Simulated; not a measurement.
# Calculated records

```json
{"subject": "In (I4/mmm, 1 atom in the cell): from the cell to its phonons", "lattice_ang": [[-1.6099, 1.6099, 2.4642], [1.6099, -1.6099, 2.4642], [1.6099, 1.6099, -2.4642]], "atoms": [["In", 0.0, 0.0, 0.0]], "method": "DFT PBEsol, scalar-relativistic, plane waves, PAW", "program": "unnamed code", "settings_of_one_run": "cutoff 420 eV, 24×24×24 k-mesh, 4×4×4 q-mesh, Methfessel-Paxton occupations, smearing width 0.2 eV", "cost": "3 runs, 23 min in all on 4 threads of Arm Neoverse V1, shared host (the runs of this entry)", "notes": "The program’s warnings: eigensolver not converged and vibrations at or below zero. With no gap, or one that is small against the smearing, the frequencies hang on the k mesh and the smearing, most of all near Kohn anomalies. A phonon run warned that its eigensolver left some bands unconverged in a pass. These are harmonic frequencies at zero temperature: anharmonic shifts, linewidths and thermal expansion are left out.", "results": {"space_group_after_relaxation_within_0p01_a": "I4/mmm", "volume_per_atom": "25.5 Å³", "electronic_character": "no gap on this mesh", "lowest_mode_on_the_q_mesh_acoustic_modes_at_gamma_apart": "21.1 cm⁻¹", "highest_frequency_on_the_path_or_at_a_solved_wavevector": "118 cm⁻¹", "imaginary_modes_on_the_4x4x4_q_mesh": "none"}}
```

[Logs are printed without paths, hosts, clocks, repeated set-up lines and the standing remarks that a program may print on its own settings, such as how far it seeks lower states.]

[Hosts, paths, dates, database ids (printed as entryN), source tags and the programs' standing remarks are cut or masked in the printed files.]
